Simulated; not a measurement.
# Sb (R-3m, 2 atoms in the cell): energy less the reference against strain, fitted and tested on a withheld row

System: Sb (R-3m, 2 atoms in the cell), 2 Sb in the cell. From the study “Sb (R-3m, 2 atoms in the cell) under biaxial strain in the (0001) plane, that of a and b”.

Method: DFT LDA, scalar-relativistic, plane waves, PAW; PAW set soft_1. Settings shared by all rows: cutoff 420 eV, 12×12×12 k-mesh. Spin-orbit coupling is left out, which can matter for the heavy elements here. The PAW files were made for PBE; the program adapts parts of them to the functional of the run, but their partial waves stay those of PBE, an approximation that was not tested in this session. Only the zone centre was solved, so an instability at another wavevector cannot show here.

Stress is positive in compression; energies are extrapolated to zero smearing, and E0 is that at rest; the edges not held and the atoms are relaxed in each cell; all runs use 12×12×12 k points and Methfessel-Paxton smearing of 0.2 eV.

Computed values, one withheld:

```csv
strain (%),energy less the reference (meV/atom)
-4,24.92
-3,14.81
-2,7.10
-1,1.95
0,0.00
1,1.98
2,7.75
3,?
4,29.74
```

Q: Fit the rows given and predict the energy less the reference at strain = 3 %.

**Law.** Counted from rest, the energy starts with the square of the strain, and a cubic term holds the first anharmonic part. In symbols, E = c2 x² + c3 x³, x in %, with energy less the reference in meV/atom.

**Fit.** Least squares on 7 rows gives c2 = 1.7227 and c3 = 0.03673.

```csv
strain (%),computed,fit,computed − fit
-4,24.92,25.212,-0.292
-3,14.81,14.513,0.297
-2,7.10,6.597,0.503
-1,1.95,1.686,0.264
1,1.98,1.759,0.221
2,7.75,7.185,0.565
4,29.74,29.914,-0.174
```

The cubic term is positive, so stretching costs more than compression of the same size.

**Prediction.** At strain = 3 % the law predicts 16.496 meV/atom. The computed value is 17.09 meV/atom, 0.594 above the prediction. The row lies between fitted rows, so this is an interpolation. The miss is 1.7 times the rms residual of the fit, 0.358.

Measured cost of this study's runs, whether or not they are used above (LDA, Sb, 2 atoms, k-mesh 12×12×12, cutoff 420 eV), all on 4 threads of Intel Xeon at 2.50GHz (Skylake/Cascade Lake), shared host:

| run | runs | wall time |
| --- | --- | --- |
| cell relaxation | 10 | 25 to 48 s each |
| DFPT phonons | 9 | 80 to 93 s each |

[Logs are printed without paths, hosts, clocks, repeated set-up lines and the standing remarks that a program may print on its own settings, such as how far it seeks lower states.]

[Hosts, paths, dates, database ids (printed as entryN), source tags and the programs' standing remarks are cut or masked in the printed files.]
